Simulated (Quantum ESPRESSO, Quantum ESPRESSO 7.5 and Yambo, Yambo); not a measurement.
**A GW chain in Yambo: MoSeS (2H monolayer (Janus))**

Aim: the G0W0 gap of MoSeS (2H monolayer (Janus)) on PBE with spin-orbit coupling, step by step.

Main program and level: Quantum ESPRESSO 7.5 and Yambo 5.3.0; PBE and many-body steps on it, plane waves.

**Experimental background.**

- Gap 1.755 eV: optical gap, A-exciton transition energy from PL; photoluminescence; 77 K; monolayer (exfoliated MoSe2 monolayer thermally sulfurized at 800 C) on SiO2/Si (“Lifetime of Excitons in Janus Monolayer MoSSe Prepared from Exfoliated MoSe2”, 2021, arxiv:2112.11211).

### Step 1. Starting point

The cell holds 3 atoms: 1 Mo, 1 S and 1 Se. Cell: a = 3.252 Å, b = 3.252 Å, c = 16.000 Å, α = 90.0°, β = 90.0°, γ = 120.0°. Vacuum lies along c.

The structure was relaxed with PBE. The runs that relaxed it are not among those shown.

### Step 2. Ground state

This step: Quantum ESPRESSO 7.5; DFT, PBE with spin-orbit coupling, plane waves, norm-conserving pseudopotentials.

The ground-state density comes first.

Contents of pw.in:

```
&control
  calculation = 'scf'
  prefix = 'x'
  outdir = 'o'
  pseudo_dir = 'pseudo'
/
&system
  ibrav = 0
  nat = 3
  ntyp = 3
  ecutwfc = 104.0
  nbnd = 54
  force_symmorphic = .true.
  noncolin = .true.
  lspinorb = .true.
/
&electrons
  conv_thr = 1e-10
  electron_maxstep = 80
  mixing_beta = 0.5
/
ATOMIC_SPECIES
  Mo 95.95 Mo.upf
  S 32.06 S.upf
  Se 78.971 Se.upf
CELL_PARAMETERS angstrom
  3.2520931010 -0.0000000003 0.0000000000
  -1.6260465503 2.8163952411 0.0000000000
  0.0000000000 0.0000000000 16.0000000000
ATOMIC_POSITIONS crystal
  Mo 0.3333333333 0.6666666667 0.5036921124
  S 0.6666666667 0.3333333333 0.5991880440
  Se 0.6666666667 0.3333333333 0.3971198436
K_POINTS automatic
  12 12 1 0 0 0
```

Launch:

```console
> OMP_NUM_THREADS=1 mpirun -n 4 pw.x -nk 4 -in pw.in > pw.out
```

The log of the run:

```text
Program PWSCF v.7.5 starts

     This program is part of the open-source Quantum ESPRESSO suite
     for quantum simulation of materials; please cite
         "P. Giannozzi et al., J. Phys.:Condens. Matter 21 395502 (2009);
         "P. Giannozzi et al., J. Phys.:Condens. Matter 29 465901 (2017);
         "P. Giannozzi et al., J. Chem. Phys. 152 154105 (2020);
     in publications or presentations arising from this work. More details at
     Message from routine setup:
     using ibrav=0 with symmetry is DISCOURAGED, use correct ibrav instead

     G-vector sticks info

     bravais-lattice index     =            0
     lattice parameter (alat)  =       6.1456  a.u.
     unit-cell volume          =     988.9473 (a.u.)^3
     number of atoms/cell      =            3
     number of atomic types    =            3
     number of electrons       =        44.00
     number of Kohn-Sham states=           54
     kinetic-energy cutoff     =     104.0000  Ry
     charge density cutoff     =     416.0000  Ry
     scf convergence threshold =      1.0E-10
     mixing beta               =       0.5000
     number of iterations used =            8  plain     mixing
     Exchange-correlation= PBE
                           (   1   4   3   4   0   0   0)
     Non magnetic calculation with spin-orbit

     celldm(1)=   6.145565  celldm(2)=   0.000000  celldm(3)=   0.000000
     celldm(4)=   0.000000  celldm(5)=   0.000000  celldm(6)=   0.000000

     crystal axes: (cart. coord. in units of alat)
               a(1) = (   1.000000  -0.000000   0.000000 )
               a(2) = (  -0.500000   0.866025   0.000000 )
               a(3) = (   0.000000   0.000000   4.919908 )

     reciprocal axes: (cart. coord. in units 2 pi/alat)
               b(1) = (  1.000000  0.577350 -0.000000 )
               b(2) = (  0.000000  1.154701 -0.000000 )
               b(3) = ( -0.000000 -0.000000  0.203256 )
     Pseudo is Norm-conserving + core correction, Zval = 14.0
     Generated using ONCVPSP code by D. R. Hamann
     Using radial grid of 1640 points, 10 beta functions with:
     Pseudo is Norm-conserving + core correction, Zval =  6.0
     Generated using ONCVPSP code by D. R. Hamann
     Using radial grid of 1146 points, 10 beta functions with:
     Pseudo is Norm-conserving + core correction, Zval = 24.0
     Generated using ONCVPSP code by D. R. Hamann
     Using radial grid of 1214 points, 10 beta functions with:
     Mo               14.00    95.95000     Mo( 1.00)
     S                 6.00    32.06000     S ( 1.00)
     Se               24.00    78.97100     Se( 1.00)

      6 Sym. Ops. (no inversion) found

   Cartesian axes

     site n.     atom                  positions (alat units)
         1        Mo     tau(   1) = (  -0.0000000   0.5773503   2.4781190  )
         2        S      tau(   2) = (   0.5000000   0.2886751   2.9479503  )
         3        Se     tau(   3) = (   0.5000000   0.2886751   1.9537932  )

     number of k points=    19
                       cart. coord. in units 2pi/alat
        k(    1) = (   0.0000000   0.0000000   0.0000000), wk =   0.0069444
        k(    2) = (   0.0000000   0.0962250   0.0000000), wk =   0.0416667
        k(    3) = (   0.0000000   0.1924501   0.0000000), wk =   0.0416667
        k(    4) = (   0.0000000   0.2886751   0.0000000), wk =   0.0416667
        k(    5) = (   0.0000000   0.3849002   0.0000000), wk =   0.0416667
        k(    6) = (   0.0000000   0.4811252   0.0000000), wk =   0.0416667
        k(    7) = (  -0.0000000  -0.5773503   0.0000000), wk =   0.0208333
        k(    8) = (   0.0833333   0.1443376   0.0000000), wk =   0.0416667
        k(    9) = (   0.0833333   0.2405626   0.0000000), wk =   0.0833333
        k(   10) = (   0.0833333   0.3367877   0.0000000), wk =   0.0833333
     [... 7 further rows ...]
        k(   18) = (   0.2500000   0.5292377   0.0000000), wk =   0.0833333
        k(   19) = (   0.3333333   0.5773503   0.0000000), wk =   0.0138889

     Dense  grid:   141473 G-vectors     FFT dimensions: (  40,  40, 200)

     Initial potential from superposition of free atoms

     starting charge      43.9985, renormalised to      44.0000
     Starting wfcs are   54 randomized atomic wfcs

     per-process dynamical memory:   329.0 Mb

     Self-consistent Calculation

     iteration #  1     ecut=   104.00 Ry     beta= 0.50

     Threshold (ethr) on eigenvalues was too large:
     Diagonalizing with lowered threshold

     total energy              =    -839.06193273 Ry
     estimated scf accuracy    <       0.39717455 Ry

     iteration #  2     ecut=   104.00 Ry     beta= 0.50

     total energy              =    -838.97952009 Ry
     estimated scf accuracy    <       1.63580829 Ry

     iteration #  3     ecut=   104.00 Ry     beta= 0.50

     total energy              =    -839.22107728 Ry
     estimated scf accuracy    <       0.04596949 Ry

     iteration #  4     ecut=   104.00 Ry     beta= 0.50

     total energy              =    -839.22422110 Ry
     estimated scf accuracy    <       0.00276406 Ry

     iteration #  5     ecut=   104.00 Ry     beta= 0.50

     total energy              =    -839.22473359 Ry
     estimated scf accuracy    <       0.00115923 Ry

     iteration #  6     ecut=   104.00 Ry     beta= 0.50

     total energy              =    -839.22472403 Ry
     estimated scf accuracy    <       0.00055477 Ry

     iteration #  7     ecut=   104.00 Ry     beta= 0.50

     total energy              =    -839.22479170 Ry
     estimated scf accuracy    <       0.00000462 Ry

     iteration #  8     ecut=   104.00 Ry     beta= 0.50

     total energy              =    -839.22479314 Ry
     estimated scf accuracy    <       0.00000039 Ry

     iteration #  9     ecut=   104.00 Ry     beta= 0.50

     total energy              =    -839.22479323 Ry
     estimated scf accuracy    <       0.00000008 Ry

     iteration # 10     ecut=   104.00 Ry     beta= 0.50

     total energy              =    -839.22479324 Ry
     estimated scf accuracy    <       0.00000001 Ry

     iteration # 11     ecut=   104.00 Ry     beta= 0.50

     total energy              =    -839.22479325 Ry
     estimated scf accuracy    <          5.2E-10 Ry

     iteration # 12     ecut=   104.00 Ry     beta= 0.50

     End of self-consistent calculation

          k = 0.0000 0.0000 0.0000 ( 17583 PWs)   bands (ev):

  -206.4936-206.4936-149.9711-149.9711-144.1186-144.1186-144.0808-144.0808
   -59.6542 -59.6542 -46.7768 -46.7768 -46.7304 -46.7304 -45.8928 -45.8928
   -45.8531 -45.8531 -45.8331 -45.8331 -35.3991 -35.3991 -32.9621 -32.9621
   -32.8285 -32.8285 -13.0194 -13.0194 -11.7370 -11.7370  -4.2904  -4.2904
    -1.3213  -1.3213  -1.2852  -1.2852  -0.7391  -0.7391  -0.1002  -0.1002
     0.0290   0.0290   1.1605   1.1605   3.8950   3.8950   3.9954   3.9954
     4.1964   4.1964   4.3881   4.3881   5.7401   5.7401

          k = 0.0000 0.0962 0.0000 ( 17629 PWs)   bands (ev):

  -206.4936-206.4936-149.9711-149.9711-144.1186-144.1186-144.0808-144.0808
   -59.6523 -59.6523 -46.7767 -46.7767 -46.7305 -46.7303 -45.8926 -45.8926
   -45.8531 -45.8531 -45.8331 -45.8329 -35.4046 -35.4044 -32.9644 -32.9640
   -32.8419 -32.8418 -12.9248 -12.9205 -11.6939 -11.6852  -4.1801  -4.1716
    -1.5761  -1.5536  -1.2335  -1.2218  -1.0192  -0.8928  -0.2155  -0.1726
     0.0349   0.1238   1.1119   1.1320   3.7371   3.7707   3.8953   3.8964
     4.0299   4.0612   4.2401   4.2600   5.9095   5.9191

          k = 0.0000 0.1925 0.0000 ( 17639 PWs)   bands (ev):

  -206.4936-206.4936-149.9711-149.9711-144.1186-144.1186-144.0808-144.0808
   -59.6472 -59.6472 -46.7764 -46.7764 -46.7305 -46.7302 -45.8921 -45.8921
   -45.8532 -45.8532 -45.8330 -45.8327 -35.4197 -35.4194 -32.9733 -32.9723
   -32.8751 -32.8749 -12.6504 -12.6420 -11.5628 -11.5468  -3.8876  -3.8679
    -2.1241  -2.1043  -1.5386  -1.4467  -1.0960  -1.0808  -0.4177  -0.4080
    -0.0097   0.0956   0.9054   0.9261   3.2716   3.2799   3.6714   3.7376
     3.7965   3.8221   4.5157   4.5170   6.3154   6.3247

          k = 0.0000 0.2887 0.0000 ( 17659 PWs)   bands (ev):

     [... further k-points ...]

     highest occupied, lowest unoccupied level (ev):     1.2342    2.7060

!    total energy              =    -839.22479325 Ry
     estimated scf accuracy    <          4.6E-11 Ry

     The total energy is the sum of the following terms:
     one-electron contribution =   -2617.34443898 Ry
     hartree contribution      =    1277.44439522 Ry
     xc contribution           =     -84.67498220 Ry
     ewald contribution        =     585.35023271 Ry

     convergence has been achieved in  12 iterations

     XML data file, charge density, pseudopotentials, collected wavefunctions

=------------------------------------------------------------------------------=
   JOB DONE.
=------------------------------------------------------------------------------=
```

Elapsed: 3.9 min, on 4 MPI ranks of Arm Neoverse V1, shared host; peak memory 2.1 GiB.

This step gave:

| Quantity | Value |
| --- | --- |
| total energy | -11418.2350 eV |
| gap | 1.472 eV |
| k of the valence top | 0.3333, 0.3333, 0 |
| k of the conduction bottom | 0.3333, 0.3333, 0 |
| least direct gap | 1.472 eV |

The gap is direct, at (0.333, 0.333, 0.000).

### Step 3. Bands along the symmetry lines

The cheap functional maps the bands first; the places of the edges decide which points the dearer methods must see.

Contents of pw.in:

```
&control
  calculation = 'bands'
  prefix = 'x'
  outdir = 'o'
  pseudo_dir = 'pseudo'
/
&system
  ibrav = 0
  nat = 3
  ntyp = 3
  ecutwfc = 104.0
  nbnd = 56
  force_symmorphic = .true.
  noncolin = .true.
  lspinorb = .true.
/
&electrons
  conv_thr = 1e-9
  electron_maxstep = 80
  diago_full_acc = .true.
  diago_thr_init = 5e-6
/
ATOMIC_SPECIES
  Mo 95.95 Mo.upf
  S 32.06 S.upf
  Se 78.971 Se.upf
CELL_PARAMETERS angstrom
  3.2520931010 -0.0000000003 0.0000000000
  -1.6260465503 2.8163952411 0.0000000000
  0.0000000000 0.0000000000 16.0000000000
ATOMIC_POSITIONS crystal
  Mo 0.3333333333 0.6666666667 0.5036921124
  S 0.6666666667 0.3333333333 0.5991880440
  Se 0.6666666667 0.3333333333 0.3971198436
K_POINTS crystal
  25
  0.00000000 0.00000000 0.00000000 1
  0.06250000 0.00000000 0.00000000 1
  0.12500000 0.00000000 0.00000000 1
  0.18750000 0.00000000 0.00000000 1
  0.25000000 0.00000000 0.00000000 1
  0.31250000 0.00000000 0.00000000 1
  0.37500000 0.00000000 0.00000000 1
  0.43750000 0.00000000 0.00000000 1
  0.50000000 0.00000000 0.00000000 1
  0.47916667 0.04166667 0.00000000 1
  0.45833333 0.08333333 0.00000000 1
  0.43750000 0.12500000 0.00000000 1
  0.41666666 0.16666666 0.00000000 1
  0.39583333 0.20833333 0.00000000 1
  0.37500000 0.25000000 0.00000000 1
  0.35416666 0.29166666 0.00000000 1
  0.33333333 0.33333333 0.00000000 1
  0.29166666 0.29166666 0.00000000 1
  0.25000000 0.25000000 0.00000000 1
  0.20833333 0.20833333 0.00000000 1
  0.16666666 0.16666666 0.00000000 1
  0.12500000 0.12500000 0.00000000 1
  0.08333333 0.08333333 0.00000000 1
  0.04166667 0.04166667 0.00000000 1
  0.00000000 0.00000000 0.00000000 1
```

The log of the run:

```text
[banner, memory and clock lines left out]
Program PWSCF v.7.5 starts

     Atomic positions and unit cell read from directory:
     o/x.save/

     Message from routine setup:
     using ibrav=0 with symmetry is DISCOURAGED, use correct ibrav instead

     G-vector sticks info

     bravais-lattice index     =            0
     lattice parameter (alat)  =       6.1456  a.u.
     unit-cell volume          =     988.9473 (a.u.)^3
     number of atoms/cell      =            3
     number of atomic types    =            3
     number of electrons       =        44.00
     number of Kohn-Sham states=           56
     kinetic-energy cutoff     =     104.0000  Ry
     charge density cutoff     =     416.0000  Ry
     Exchange-correlation= PBE
                           (   1   4   3   4   0   0   0)
     Non magnetic calculation with spin-orbit

     celldm(1)=   6.145565  celldm(2)=   0.000000  celldm(3)=   0.000000
     celldm(4)=   0.000000  celldm(5)=   0.000000  celldm(6)=   0.000000

     crystal axes: (cart. coord. in units of alat)
               a(1) = (   1.000000  -0.000000   0.000000 )
               a(2) = (  -0.500000   0.866025   0.000000 )
               a(3) = (   0.000000   0.000000   4.919908 )

     reciprocal axes: (cart. coord. in units 2 pi/alat)
               b(1) = (  1.000000  0.577350 -0.000000 )
               b(2) = (  0.000000  1.154701 -0.000000 )
               b(3) = ( -0.000000 -0.000000  0.203256 )
     Pseudo is Norm-conserving + core correction, Zval = 14.0
     Generated using ONCVPSP code by D. R. Hamann
     Using radial grid of 1640 points, 10 beta functions with:
     Pseudo is Norm-conserving + core correction, Zval =  6.0
     Generated using ONCVPSP code by D. R. Hamann
     Using radial grid of 1146 points, 10 beta functions with:
     Pseudo is Norm-conserving + core correction, Zval = 24.0
     Generated using ONCVPSP code by D. R. Hamann
     Using radial grid of 1214 points, 10 beta functions with:
     Mo               14.00    95.95000     Mo( 1.00)
     S                 6.00    32.06000     S ( 1.00)
     Se               24.00    78.97100     Se( 1.00)

      6 Sym. Ops. (no inversion) found

   Cartesian axes

     site n.     atom                  positions (alat units)
         1        Mo     tau(   1) = (  -0.0000000   0.5773503   2.4781190  )
         2        S      tau(   2) = (   0.5000000   0.2886751   2.9479503  )
         3        Se     tau(   3) = (   0.5000000   0.2886751   1.9537932  )

     number of k points=    25
                       cart. coord. in units 2pi/alat
        k(    1) = (   0.0000000   0.0000000   0.0000000), wk =   0.0400000
        k(    2) = (   0.0625000   0.0360844   0.0000000), wk =   0.0400000
        k(    3) = (   0.1250000   0.0721688   0.0000000), wk =   0.0400000
[...]
[... 13 further rows ...]
        k(   24) = (   0.0416667   0.0721688   0.0000000), wk =   0.0400000
        k(   25) = (   0.0000000   0.0000000   0.0000000), wk =   0.0400000

     Dense  grid:   141473 G-vectors     FFT dimensions: (  40,  40, 200)

     The potential is recalculated from file :
     o/x.save/charge-density

     Starting wfcs are   54 randomized atomic wfcs +    2 random wfcs

     Band Structure Calculation

     End of band structure calculation

          k = 0.0000 0.0000 0.0000 ( 17583 PWs)   bands (ev):

  -206.4935-206.4935-149.9711-149.9711-144.1185-144.1185-144.0808-144.0808
   -59.6541 -59.6541 -46.7768 -46.7768 -46.7304 -46.7304 -45.8928 -45.8928
   -45.8531 -45.8531 -45.8330 -45.8330 -35.3990 -35.3990 -32.9620 -32.9620
   -32.8284 -32.8284 -13.0194 -13.0194 -11.7370 -11.7370  -4.2904  -4.2904
[...]
k = 0.0625 0.0361 0.0000 ( 17625 PWs)   bands (ev):

  -206.4935-206.4935-149.9711-149.9711-144.1185-144.1185-144.0808-144.0808
[...]
k = 0.1250 0.0722 0.0000 ( 17645 PWs)   bands (ev):

  -206.4935-206.4935-149.9711-149.9711-144.1185-144.1185-144.0808-144.0808
[...]
k = 0.0417 0.0722 0.0000 ( 17632 PWs)   bands (ev):

  -206.4935-206.4935-149.9711-149.9711-144.1185-144.1185-144.0808-144.0808
[...]
k = 0.0000 0.0000 0.0000 ( 17583 PWs)   bands (ev):

  -206.4935-206.4935-149.9711-149.9711-144.1185-144.1185-144.0808-144.0808
[...]
0.0290   0.0290   1.1605   1.1605   3.8950   3.8950   3.9954   3.9954
     4.1964   4.1964   4.3882   4.3882   5.7401   5.7401   6.5039   6.5039

     XML data file, pseudopotentials, collected wavefunctions
```

Wall time 83 s (4 MPI ranks); peak memory 1.2 GiB.

Numbers from this step:

| Property | Result |
| --- | --- |
| gap | 1.472 eV |
| k of the valence top | 0.3333, 0.3333, 0 |
| k of the conduction bottom | 0.3333, 0.3333, 0 |
| least direct gap | 1.472 eV |

The gap is 1.472 eV, as in the run before at this level.

The electronic bands at the labelled points (eV, zero at the top of the highest filled band):

| point | band 41 | band 42 | band 43 | band 44 | band 45 | band 46 | band 47 | band 48 |
| --- | --- | --- | --- | --- | --- | --- | --- | --- |
| Γ | -1.21 | -1.21 | -0.07 | -0.07 | 2.66 | 2.66 | 2.76 | 2.76 |
| halfway | -1.41 | -1.41 | -0.72 | -0.71 | 1.84 | 1.87 | 2.24 | 2.25 |
| M | -0.85 | -0.85 | -0.68 | -0.68 | 1.98 | 1.98 | 2.42 | 2.42 |
| halfway | -1.94 | -1.93 | -0.39 | -0.26 | 1.86 | 1.90 | 2.63 | 2.76 |
| K | -2.18 | -2.16 | -0.17 | 0.00 | 1.47 | 1.49 | 2.75 | 2.77 |
| halfway | -1.29 | -1.17 | -0.70 | -0.63 | 1.65 | 1.66 | 2.20 | 2.25 |
| Γ | -1.21 | -1.21 | -0.07 | -0.07 | 2.66 | 2.66 | 2.76 | 2.76 |

[end of part 1 of 3]

[Paths, hosts, dates, memory and timing lines, banners, echoed tables and standing remarks are left out of the program output.]

[Logs are printed without paths, hosts, clocks, repeated set-up lines and the standing remarks that a program may print on its own settings, such as how far it seeks lower states.]

[Runs of the session that timed out or met a known fault of the program may be left out.]

[Hosts, paths, dates, database ids (printed as entryN), source tags and the programs' standing remarks are cut or masked in the printed files.]
